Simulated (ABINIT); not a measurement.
# Calculated records

**A GW chain in ABINIT: CsBH4 (F-43m)**

The structure is cubic, space group F-43m (No. 216). The conventional cell has a = 7.332 Å, b = 7.332 Å, c = 7.332 Å, α = 90.00°, β = 90.00°, γ = 90.00°. Nearest to Cs lie 12 H at 3.12 Å and 6 B at 3.67 Å. B has 4 H at 1.23 Å and 6 Cs at 3.67 Å nearest. Nearest to H lie 1 B at 1.23 Å and 3 H at 2.00 Å and 3 Cs at 3.12 Å. Farther neighbours are not listed.

| Quantity | Value |
| --- | --- |
| method | RPA screening on PBEsol with spin-orbit coupling, plane waves, norm-conserving pseudopotentials (and 2 further levels or steps) |
| program | ABINIT 10.8.3 |
| settings of one run | cutoff 34 Ha, PseudoDojo fully relativistic 0.4 standard, norm-conserving, ngkpt (2, 2, 2), nband 112, ecuteps 3.6 Ha, shiftk (0, 0, 0), symchi 1, awtr 1, frequency ppm, 2×2×2 k-mesh |
| cost | 5 runs, 5.5 min in all on 4 MPI ranks of Arm Neoverse V2, shared host (the runs of this entry) |
| notes | The program’s warnings: Neglecting <n,k\|[Vnl,iqr]\|m,k> and nproc spkpt=  >= nkpt= * nsppol=. The cell and positions are those that the Materials Project relaxed with its own functionals (PBE, PBE+U or r2SCAN), kept fixed. Limits: screening head approximate. Only 2 of the mesh’s irreducible points were corrected, so a valley elsewhere could overtake. Bands and cutoff are finite, so the gap is not at the basis limit. The miss can reach some tenths of an eV and take either sign; the mesh is an error of its own. The 2×2×2 mesh is coarse for this cell, which bears on the long-range parts of exchange and screening. |
| PBEsol gap | 5.51 eV, indirect (only 8 meV under the direct gap) |
| G0W0 gap on the mesh | 8.01 eV |
| GW settings | 2×2×2 mesh, 112 bands, screening to 98 eV, Godby-Needs plasmon pole |
| known limits | not at the basis limit; screening head approximate; coarse k mesh |

G0W0 moves the gap on the mesh from 5.52 eV to 8.01 eV (+2.49 eV), with Z of 0.81 and 0.87 at the edges. Local fields lower the RPA ε∞ on this mesh from 2.62 to 2.27; a Γ-centred mesh this coarse tends to raise both, most where the direct gap is narrow, while a short band sum lowers them.

[Runs of the session that timed out or met a known fault of the program may be left out.]

[Hosts, paths, dates, database ids (printed as entryN), source tags and the programs' standing remarks are cut or masked in the printed files.]

[G0W0 gaps are taken among the corrected bands and points alone; a level outside them can change the order at an edge.]

[Where the unnamed code stands beside ABINIT at settings called matched, ABINIT's density can come from a denser mesh and the files from another edition; pairs whose starting gaps differed by over 0.03 eV were left out, so agreement reads better than it is.]
